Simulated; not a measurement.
# Charge state −1 of Te_F in InF3 (R-3c)

Aim: the structure, spin and electronic states of Te_F in InF3 (R-3c) with charge −1. The model is a cell of 64 host atoms with 1 F taken out and 1 Te put in.

Calculated with an electronic-structure code; plane-wave PAW DFT, PBEsol; relaxation and single points of a defect supercell at fixed charge in a uniform background.

### Step 1. The structure

The cell holds 64 atoms: 16 In, 47 F and 1 Te. Cell: a = 11.500 Å, b = 11.500 Å, c = 11.500 Å, α = 55.9°, β = 55.9°, γ = 55.9°. It derives from InF3 (space group R-3c). Nearest the centre at fractional (0.313, 0.437, 0.625): Te16 at 0.00 Å, In57 at 2.08 Å, In10 at 2.08 Å, F11 at 2.93 Å, F19 at 2.93 Å, F12 at 2.93 Å, F36 at 2.93 Å, F30 at 2.95 Å. The cell carries charge −1.

Structure file:

```xyz
64
Lattice="5.3935 3.1140 9.6680 -5.3935 3.1140 9.6680 0.0000 -6.2279 9.6680" Properties=species:S:1:pos:R:3 pbc="T T T"
In    0.0000    0.0000    0.0000
In    0.0000    0.0000    7.2510
F     1.6810   -0.2024    8.4595
F    -1.0158   -1.3546    8.4595
F     0.6652   -1.5570    6.0425
F     1.0158    1.3546    6.0425
F    -1.6810    0.2024    6.0425
F    -0.6652    1.5570    8.4595
In    0.0000   -3.1140    4.8340
In    0.0000   -3.1140   12.0850
F     1.6810   -3.3163   13.2935
F    -1.0158   -4.4686   13.2935
F     0.6652   -4.6709   10.8765
F     1.0158   -1.7594   10.8765
F    -1.6810   -2.9116   10.8765
Te   -0.6652   -1.5570   13.2935
In   -2.6968    1.5570    4.8340
In   -2.6968    1.5570   12.0850
F    -1.0158    1.3546   13.2935
F    -3.7125    0.2024   13.2935
F    -2.0315    0.0000   10.8765
F    -1.6810    2.9116   10.8765
F    -4.3778    1.7594   10.8765
F    -3.3620    3.1140   13.2935
In   -2.6968   -1.5570    9.6680
In   -2.6968   -1.5570   16.9190
F    -1.0158   -1.7594   18.1275
F    -3.7125   -2.9116   18.1275
F    -2.0315   -3.1140   15.7105
F    -1.6810   -0.2024   15.7105
F    -4.3778   -1.3546   15.7105
F    -3.3620    0.0000   18.1275
In    2.6968    1.5570    4.8340
In    2.6968    1.5570   12.0850
F     4.3778    1.3546   13.2935
F     1.6810    0.2024   13.2935
F     3.3620    0.0000   10.8765
F     3.7125    2.9116   10.8765
F     1.0158    1.7594   10.8765
F     2.0315    3.1140   13.2935
In    2.6968   -1.5570    9.6680
In    2.6968   -1.5570   16.9190
F     4.3778   -1.7594   18.1275
F     1.6810   -2.9116   18.1275
F     3.3620   -3.1140   15.7105
F     3.7125   -0.2024   15.7105
F     1.0158   -1.3546   15.7105
F     2.0315    0.0000   18.1275
In    0.0000    3.1140    9.6680
In    0.0000    3.1140   16.9190
F     1.6810    2.9116   18.1275
F    -1.0158    1.7594   18.1275
F     0.6652    1.5570   15.7105
F     1.0158    4.4686   15.7105
F    -1.6810    3.3163   15.7105
F    -0.6652    4.6709   18.1275
In    0.0000    0.0000   14.5020
In    0.0000    0.0000   21.7530
F     1.6810   -0.2024   22.9615
F    -1.0158   -1.3546   22.9615
F     0.6652   -1.5570   20.5445
F     1.0158    1.3546   20.5445
F    -1.6810    0.2024   20.5445
F    -0.6652    1.5570   22.9615
```

Known beforehand: the electronic dielectric constant, (2.34, 2.34, 2.39), and the static one, (6.02, 6.02, 6.89), computed on the host (DFPT, PBEsol).

The cell's shortest repeat is 10.8 Å.

### Step 2. Geometry, PBEsol

Each atom starts 0.03 Å or so off its site in a random direction: a symmetric start keeps its symmetry, and would miss off-centre moves and Jahn–Teller distortions. Forces are taken at the zone centre alone. The cell holds 1 electron more than the neutral one, with a uniform background that keeps it neutral on the whole.

qm1.relax/input.yaml

```yaml
crystal:
  lattice:
    - [2.69676968, 1.5569807, 4.83400225]
    - [-2.69676968, 1.5569807, 4.83400225]
    - [0.0, -3.1139614, 4.83400225]
  atoms:
    - { symbol: In, position: [0.0, 0.0, 0.0] }
    - { symbol: In, position: [0.5, 0.5, 0.5] }
    - { symbol: F, position: [0.87334068, 0.25, 0.62665932] }
    - { symbol: F, position: [0.25, 0.62665932, 0.87334068] }
    - { symbol: F, position: [0.37334068, 0.12665932, 0.75] }
    - { symbol: F, position: [0.75, 0.37334068, 0.12665932] }
    - { symbol: F, position: [0.12665932, 0.75, 0.37334068] }
    - { symbol: F, position: [0.62665932, 0.87334068, 0.25] }
  supercell: [2, 2, 2]
  defects: [{ substitution: { at: 15, symbol: Te } }]
total_charge: -1
basis:
  ecutwfc: 420
  xc_grid: 2
hamiltonian:
  xc: pbesol
kpoints:
  mp_grid: { grid: [1, 1, 1] }
scf:
  occupations: { method: fixed }
  max_iter: 60
output:
  forces: true
  charged_corrections: { epsilon: [2.34, 2.34, 2.39], static_epsilon: [6.02, 6.02, 6.89] }
relax:
  f_tol: 0.03
  max_steps: 80
  random_displacement: { amplitude: 0.03, seed: 9674 }
checkpoint:
  write: "../qm1.relax.run"
  compress: false
  write_wavefunctions: true
  write_every: 100000
```

On the command line:

```bash
$ dft run input.yaml --threads 4 --pin off --max-ram 6594MiB --backend cpu --events-out ev --progress --plain --runs-dir out
```

Numbers of over 12 decimals in the logs are rounded to 6 here.

What it wrote:

```text
[... repeated set-up lines and file paths are left out, and long positions are rounded to six places ...]
Engine: dft, aarch64-unknown-linux-gnu
Pseudopotentials: kind: paw
Pseudopotential: In, paw, valence charge 13, recommended cutoff 420 eV (normal), In.paw
Pseudopotential: F, paw, valence charge 7, recommended cutoff 420 eV (normal), F.paw
Pseudopotential: Te, paw, valence charge 16, recommended cutoff 420 eV (normal), Te.paw
Functional definition: PBEsol
  exchange = pbesol_x
  correlation = pbesol_c
Crystal: 64 atoms, lattice volume = 974.261 Å³
Basis set: ecut = 420 eV, 19017 PW (Γ), exchange–correlation on 160×160×160 points (8 copies of the dense FFT grid, shifted against one another)
Bands: 341, of which v1, the nominal top of the filled ones, is band 277 counted from 1 (276 counted from 0)
Symmetry: 1 space group operations
k-points: 1
Non-local potential: In, projectors of the file, l = 0: 2, l = 1: 2, l = 2: 2, l = 3: 2
Non-local potential: F, projectors of the file, l = 0: 2, l = 1: 2, l = 2: 1
Non-local potential: Te, projectors of the file, l = 0: 2, l = 1: 2, l = 2: 2, l = 3: 2
PAW form: soft (Blöchl's): semilocal exchange-correlation on the pseudo side does not see the compensation charge
PAW frozen core: In, regenerated for the run's functional, and the local potential with it (the file was generated under x = pbe(κ = 0.804, μ = 0.219515), c = pbe(β = 0.066725))
PAW frozen core: F, regenerated for the run's functional, and the local potential with it (the file was generated under x = pbe(κ = 0.804, μ = 0.219515), c = pbe(β = 0.066725))
PAW frozen core: Te, regenerated for the run's functional, and the local potential with it (the file was generated under x = pbe(κ = 0.804, μ = 0.219515), c = pbe(β = 0.066725))
PAW one-centre angular grid: In, 590 points (default); XC on 64 Gauss nodes
PAW one-centre angular grid: F, 110 points (default); XC on 64 Gauss nodes
PAW one-centre angular grid: Te, 590 points (default); XC on 64 Gauss nodes
Initial density: superposition of atomic densities (neutral atoms scaled as one to the charged cell's electrons: chi_scale 0, normalization atom), corrected by the library's trained network
Initial wavefunctions: pseudopotential atomic-orbital guess
Functional: x = pbesol(κ = 0.804, μ = 0.123457), c = pbesol(β = 0.046)
SCF iter   1: F=—  HF=-132939.777801 eV  |F-HF|=—  |Δ(HF+E_count)|=         —  Δρ=2.01e-2  dr2=4.19e0  ethr=1.77e-3  ⟨swp⟩=5.0  Hψ=1110  notcnv=0  defer=57
preconditioner: auto → Resta (q_TF=auto, 2.483 Å⁻¹)  ε∞=3.4  [insulator: Δε(μ)=1.448 eV  Ē_g=17.850 eV  n_scr=264 (ndim 8)  ℏωp=27.7 eV  f_vac=0.211  ε∞_Penn≈3.4]
SCF iter   2: F=—  HF=-132938.562522 eV  |F-HF|=—  |Δ(HF+E_count)|=    1.22e0  Δρ=4.78e-3  dr2=5.26e-1  ethr=7.57e-4  ⟨swp⟩=2.0  Hψ=482  notcnv=0  defer=56
[...]
relax step   1: F+E_penalty+E_count = -132938.40961875 eV  Δ(F+E_penalty+E_count) = +0.000e0 eV  max|allowed force component| = 1.303e1 eV/Å  Δτ_max = 0.0000 Å  (10 SCF iters, dr2 threshold 2.25e-5 eV, accepted)
[...]
Step failed. What follows is not a result of the run: it is the report of the last solve that finished, which converged after 10 SCF iterations.
Free energy (F): -132938.409619 eV
Harris-Foulkes:  -132938.409626 eV  (|F-HF|=6.97e-6)
Internal energy: -132938.409619 eV  (E = F + TS)
E sigma→0 (E₀):  -132938.409619 eV
Fermi energy:    5.507934 eV
--- Per-component energies (eV) ---
  E_band       = -3489.030340
  E_kinetic    = 13816.694441
  E_local      = -53782.150485  (includes V_loc(G=0)·N_el)
  E_nonlocal   = 9153.864567
  E_hartree    = 21125.191619
  E_xc         = -7190.928459
  E_vxc        = -6417.678525  (∫ρ·V_xc dr)
  E_paw        = -79161.773500  (= ΣΔE_a)
  E_vpaw       = -8510.166743  (= ΣTr[D̂ρ^β])
  E_aug_tail   = 0.096101  (compensation charges beyond the density's cutoff)
  E_ewald      = -36905.547962
  E_core_change = 6.144059  (= ΣΔE_core)
  E_smearing   = -0.000000  (= −TS)
  E_closure    = 0.000000  (closes the sum)
  E_deformation_potential = -11.623748  (in the stress; not in F)
  Σ components = -132938.409619   (vs F -132938.409619, Δ=0.00e0)
--- Forces (eV/Å), atoms counted from 1 ---
  atom   1  In     0.18906802    -0.30063238     0.13836151
  atom   2  In     0.52638546     0.15137013    -0.30656486
  [... 7 atoms left out ...]
  atom  10  In     4.26448178    -9.45684968    -7.13323824
  atom  11  F      1.60447844    -0.99362442     0.72371480
  atom  12  F     -0.75301361    -1.57775397     0.51502208
  [... 1 atom left out ...]
  atom  14  F      1.13186708     0.54384875    -1.42557085
  atom  15  F     -1.12430422    -0.24171599    -1.34936198
  atom  16  Te   -11.97605774    -3.70038494    -2.92222008
  [... 2 atoms left out ...]
  atom  19  F     -0.33234326     1.49533413    -0.18400694
  [... 10 atoms left out ...]
  atom  30  F     -0.83488510     0.33224396     1.20398879
  [... 16 atoms left out ...]
  atom  47  F      0.97076039    -0.30972241     1.23805573
  [... 9 atoms left out ...]
  atom  57  In     5.87686080    13.03190281    10.36491906
  [... 7 atoms left out ...]
  max |Σ_I F_I| component: 6.41e-4 eV/Å
--- Charged-cell corrections in eV (Makov–Payne, q = -1.000 e, ε = [6.020, 6.020, 6.890]) ---
  F (periodic)     = -132938.409619  (uncorrected; the corrections below are reported, never added to it)
  E_corr1          = +0.333087  (monopole, q²α_M/2ε̄L, of the cell on which ε is isotropic)
  F Makov-Payne    = -132938.076531  (F + E_corr1; no measured alignment; for a localised charge, not one spread in a band: unchecked)
  no potential alignment in this run, which stands beside a crystal: run the host's input off dft write-host-input, and read the two finished runs by dft place-levels (neither reads a slab, a wire or a sheet, whose cell leaves a vacuum)
--- Band table (eV) ---
  k-point 0: bands = ["-30.5532", "-30.3333", "-30.1396", "-29.7543", [... 333 left out ...] "15.2645", "15.2701", "15.3262", "15.3567"]
End of that report.
Error: did not converge after 60 iterations: dr2 = 3.93e0 (threshold 1.00e-4), under the density mixer `msr1`, which `scf.mixing.algorithm: auto` chose by the deck's other keys (type `scf.mixing.algorithm: msr1` to keep it); [...]
```

It took 38 s on 4 threads of Arm Neoverse V2, shared host; peak memory 1.3 GiB.

No converged result was reached; the numbers in the log don't describe the system.

The program's message: “Error: did not converge after 60 iterations: dr2 = 3.93e0 (threshold 1.00e-4), under the density mixer `msr1`, which `scf.mixing.algorithm: auto` chose by the deck's other keys (type `scf.mixing.algor …”

### Step 3. Relaxation

Each atom starts 0.03 Å or so off its site in a random direction: a symmetric start keeps its symmetry, and would miss off-centre moves and Jahn–Teller distortions. Forces are taken at the zone centre alone. The cell holds 1 electron more than the neutral one, with a uniform background that keeps it neutral on the whole.

Run again with a Fermi–Dirac width of 0.01 eV in place of fixed occupations.

qm1.relax_smeared/input.yaml, as its differences from qm1.relax/input.yaml of step 2:

```diff
@@ -25,3 +25,3 @@
 scf:
-  occupations: { method: fixed }
+  occupations: { method: fermi_dirac, width: 0.01 }
   max_iter: 60
@@ -35,3 +35,3 @@
 checkpoint:
-  write: "../qm1.relax.run"
+  write: "../qm1.relax_smeared.run"
   compress: false
```

What it wrote:

```text
[...]
Crystal: 64 atoms, lattice volume = 974.261 Å³
Basis set: ecut = 420 eV, 19017 PW (Γ), exchange–correlation on 160×160×160 points (8 copies of the dense FFT grid, shifted against one another)
Bands: 341, of which v1, the nominal top of the filled ones, is band 277 counted from 1 (276 counted from 0)
Symmetry: 1 space group operations
k-points: 1
[...]
SCF iter   1: F=—  HF=-132939.778289 eV  |F-HF|=—  |Δ(HF+E_count)|=         —  Δρ=2.01e-2  dr2=4.19e0  ethr=1.77e-3  ⟨swp⟩=6.0  Hψ=1398  notcnv=0  defer=8
[...]
SCF iter   9: F=-132938.410606 eV  HF=-132938.410608 eV  |F-HF|=1.64e-6  |Δ(HF+E_count)|=   2.25e-5  Δρ=3.05e-5  dr2=8.99e-6  ethr=4.06e-9  ⟨swp⟩=3.0  Hψ=1444  notcnv=0
SCF 1 converged in 9 iterations: F = -132938.410606 eV  dr2 = 8.99e-6
[...]
relax step   1: F+E_penalty+E_count = -132938.41060594 eV  Δ(F+E_penalty+E_count) = +0.000e0 eV  max|allowed force component| = 1.305e1 eV/Å  Δτ_max = 0.0000 Å  (9 SCF iters, dr2 threshold 2.25e-5 eV, accepted)
[... the SCF cycles and remarks between the steps are left out from here to the last step ...]
relax step   2: F+E_penalty+E_count = -132943.41664570 eV  Δ(F+E_penalty+E_count) = -5.006e0 eV  max|allowed force component| = 5.696e0 eV/Å  Δτ_max = 0.1917 Å  (16 SCF iters, dr2 threshold 1.00e-4 eV, accepted)
relax step   3: F+E_penalty+E_count = -132945.02427633 eV  Δ(F+E_penalty+E_count) = -1.608e0 eV  max|allowed force component| = 3.404e0 eV/Å  Δτ_max = 0.1946 Å  (12 SCF iters, dr2 threshold 1.00e-4 eV, accepted)
relax step   4: F+E_penalty+E_count = -132945.93381241 eV  Δ(F+E_penalty+E_count) = -9.095e-1 eV  max|allowed force component| = 1.627e0 eV/Å  Δτ_max = 0.1948 Å  (10 SCF iters, dr2 threshold 1.00e-4 eV, accepted)
relax step   5: F+E_penalty+E_count = -132946.55654640 eV  Δ(F+E_penalty+E_count) = -6.227e-1 eV  max|allowed force component| = 1.210e0 eV/Å  Δτ_max = 0.2000 Å  (6 SCF iters, dr2 threshold 1.00e-4 eV, accepted)
relax step   6: F+E_penalty+E_count = -132946.87926062 eV  Δ(F+E_penalty+E_count) = -3.227e-1 eV  max|allowed force component| = 2.991e-1 eV/Å  Δτ_max = 0.1945 Å  (6 SCF iters, dr2 threshold 1.00e-4 eV, accepted)
relax step   7: F+E_penalty+E_count = -132946.97723692 eV  Δ(F+E_penalty+E_count) = -9.798e-2 eV  max|allowed force component| = 9.641e-2 eV/Å  Δτ_max = 0.1214 Å  (7 SCF iters, dr2 threshold 5.59e-6 eV, accepted)
relax step   8: F+E_penalty+E_count = -132946.98281016 eV  Δ(F+E_penalty+E_count) = -5.573e-3 eV  max|allowed force component| = 1.080e-1 eV/Å  Δτ_max = 0.0511 Å  (8 SCF iters, accepted)
relax step   9: F+E_penalty+E_count = -132946.98710776 eV  Δ(F+E_penalty+E_count) = -4.298e-3 eV  max|allowed force component| = 2.860e-2 eV/Å  Δτ_max = 0.0278 Å  (6 SCF iters, dr2 threshold 1.21e-6 eV, accepted)
[...]
SCF iter   3: F=-132946.987108 eV  HF=-132946.987108 eV  |F-HF|=1.68e-8  |Δ(HF+E_count)|=   1.98e-8  Δρ=1.76e-6  dr2=5.73e-8  ethr=1.81e-11  ⟨swp⟩=3.0  Hψ=851  notcnv=0
SCF 10 converged in 3 iterations: F = -132946.987108 eV  dr2 = 5.73e-8
relax step  10: F+E_penalty+E_count = -132946.98710807 eV  Δ(F+E_penalty+E_count) = -3.108e-7 eV  max|allowed force component| = 2.856e-2 eV/Å  Δτ_max = 0.0000 Å  (3 SCF iters, accepted)
NSCF: frozen V_eff on 1 k-points
the band table was solved once a step of the walk had ended and its energy, with any forces and stress, was formed, with the checks that follow a solve (1291 applications of the Hamiltonian). They found nothing against the state; [...]
SCF converged after 3 iterations
Free energy (F): -132946.987108 eV
[...]
Internal energy: -132946.987108 eV  (E = F + TS)
E sigma→0 (E₀):  -132946.987108 eV
Fermi energy:    5.083196 eV
[...]
--- Forces (eV/Å), atoms counted from 1 ---
  atom   1  In    -0.00370385    -0.02132108    -0.00804801
  atom   2  In    -0.00288355     0.00281218    -0.00337159
  [... 7 atoms left out ...]
  atom  10  In     0.02385218    -0.01846205    -0.00451572
  atom  11  F     -0.01834965     0.01098606    -0.01493917
  atom  12  F      0.00227627     0.01700995    -0.00728280
  [... 1 atom left out ...]
  atom  14  F     -0.01982777    -0.00998112     0.01718388
  atom  15  F      0.01234984     0.00163008     0.01863677
  atom  16  Te    -0.01237435    -0.00261042    -0.00298345
  [... 2 atoms left out ...]
  atom  19  F      0.00113595    -0.02295089     0.00641661
  [... 10 atoms left out ...]
  atom  30  F      0.01407117    -0.00101183    -0.02293923
  [... 16 atoms left out ...]
  atom  47  F     -0.01995870     0.00937559    -0.01765642
  [... 9 atoms left out ...]
  atom  57  In     0.02852270     0.02776801     0.01069075
  [... 7 atoms left out ...]
  max |Σ_I F_I| component: 7.55e-5 eV/Å
[...]
--- Band table (eV) ---
[...]
--- Relaxed structure (10 steps of the walk, 10 accepted, 0 SCFs on fresh bases) ---
  F+E_penalty+E_count = -132946.98710807 eV   max|allowed force component| = 2.856e-2 eV/Å
  atoms:
    - { symbol: In, position: [0.004381, -0.003952, -0.000926] }
    - { symbol: In, position: [0.250806, 0.248809, 0.251843] }
    [... 7 atoms left out ...]
    - { symbol: In, position: [0.241535, 0.247872, 0.759955] }
    - { symbol: F, position: [0.437007, 0.120235, 0.816480] }
    - { symbol: F, position: [0.110825, 0.288350, 0.972486] }
    [... 1 atom left out ...]
    - { symbol: F, position: [0.373932, 0.182052, 0.567103] }
    - { symbol: F, position: [0.042143, 0.341792, 0.706387] }
    - { symbol: Te, position: [0.214465, 0.535224, 0.625226] }
    [... 2 atoms left out ...]
    - { symbol: F, position: [0.461742, 0.639128, 0.278331] }
    [... 10 atoms left out ...]
    - { symbol: F, position: [0.407794, 0.707447, 0.545028] }
    [... 16 atoms left out ...]
    - { symbol: F, position: [0.567659, 0.375919, 0.683967] }
    [... 9 atoms left out ...]
    - { symbol: In, position: [0.501663, 0.508182, 0.491236] }
    [... 7 atoms left out ...]
```

Elapsed: 75 s, on 4 threads; peak memory 1.4 GiB.

Step by step:

```
step  energy less that of the first step (eV)  largest force component (eV/Å)
   1                                   0.0000                         13.0501
   2                                  -5.0060                          5.6964
   3                                  -6.6137                          3.4041
   4                                  -7.5232                          1.6272
   5                                  -8.1459                          1.2105
   6                                  -8.4687                          0.2991
   7                                  -8.5666                          0.0964
   8                                  -8.5722                          0.1080
   9                                  -8.5765                          0.0286
  10                                  -8.5765                          0.0286
```

The atoms that moved most (Å, from the sites as typed, ahead of the random displacement, the mean shift of all atoms taken out):

```
atom      dx      dy      dz  length
Te16  -1.065   0.002  -0.004   1.065
 F15   0.065  -0.288  -0.338   0.449
 F30   0.065   0.285   0.338   0.447
 F19   0.059   0.345   0.037   0.352
 F12   0.059  -0.340  -0.035   0.347
 F21   0.002   0.191  -0.275   0.334
 F29   0.003  -0.185   0.267   0.325
 F59  -0.152  -0.205   0.047   0.259
```

The largest force component ends at 0.0286 eV/Å, within the tolerance of 0.03 eV/Å. The energy fell by 8.58 eV, counted from the randomly displaced start.

Neighbours of Te16 at the end:

```
atom  distance (Å)
In57         2.658
In10         2.659
 F20         2.899
 F59         2.903
 F15         3.207
 F30         3.210
 F29         3.218
 F21         3.219
```

(Continued in part 2 of 2.)

[Logs are printed without paths, hosts, clocks, repeated set-up lines and the standing remarks that a program may print on its own settings, such as how far it seeks lower states.]

[Hosts, paths, dates, database ids (printed as entryN), source tags and the programs' standing remarks are cut or masked in the printed files.]

[A defect's name tells the site on which it was built; relaxed atoms can leave that site.]

[For some hosts the program warned that the k-mesh of the response run may be too coarse for force constants and the static dielectric constant; such warnings are not shown here.]
